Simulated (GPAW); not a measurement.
Records of electronic-structure calculations.

```cif
data_cazn2as2
_symmetry_space_group_name_H-M 'P-3m1'
_symmetry_Int_Tables_number 164
_cell_length_a 4.1620
_cell_length_b 4.1620
_cell_length_c 7.0100
_cell_angle_alpha 90.000
_cell_angle_beta 90.000
_cell_angle_gamma 120.000
_cell_volume 105.16
loop_
_atom_site_label
_atom_site_type_symbol
_atom_site_symmetry_multiplicity
_atom_site_Wyckoff_symbol
_atom_site_fract_x
_atom_site_fract_y
_atom_site_fract_z
_atom_site_occupancy
Ca1 Ca 1 a 0.00000 0.00000 0.00000 1
Zn1 Zn 2 d 0.33333 0.66667 0.63030 1
As1 As 2 d 0.33333 0.66667 0.25830 1
_calc_subject 'How the form of the self-energy moves the gap of CaZn2As2 (P-3m1)'
_calc_method 'DFT, LDA, plane waves, PAW (and 3 further levels or steps)'
_calc_program 'GPAW 26.7.0'
_calc_settings_of_one_run 'cutoff 600 eV, GPAW PAW setups 1.2.1 data release, 3×3×2 k-mesh, nbands 363'
_calc_cost '6 runs, 4.6 min in all on 4 MPI ranks of Arm Neoverse V2, shared host (the runs of this entry)'
_calc_notes 'The cell and positions come from the Crystallography Open Database and are kept as given unless a step says otherwise. Limits: no spin-orbit coupling. Bands and cutoff are finite, so the gap is not at the basis limit. The miss can reach some tenths of an eV and take either sign; the mesh is an error of its own. The 3×3×2 mesh is coarse for this cell, which bears on the long-range parts of exchange and screening.'
_calc_g0w0_godby_needs_plasmon_pole '1.174 eV'
_calc_one_shot_hse06 '1.264 eV'
_calc_g0w0_extrapolated_in_the_cutoff '1.125 eV'
_calc_one_shot_hartree_fock '6.644 eV'
_calc_g0w0_full_frequency_hilbert_transform '1.169 eV'
_calc_known_limits 'not at the basis limit; no spin-orbit coupling; coarse k mesh'
```

[Paths, hosts, dates, memory and timing lines, banners, echoed tables and standing remarks are left out of the program output.]

[Logs are printed without paths, hosts, clocks, repeated set-up lines and the standing remarks that a program may print on its own settings, such as how far it seeks lower states.]

[Runs of the session that timed out or met a known fault of the program may be left out.]

[Hosts, paths, dates, database ids (printed as entryN), source tags and the programs' standing remarks are cut or masked in the printed files.]
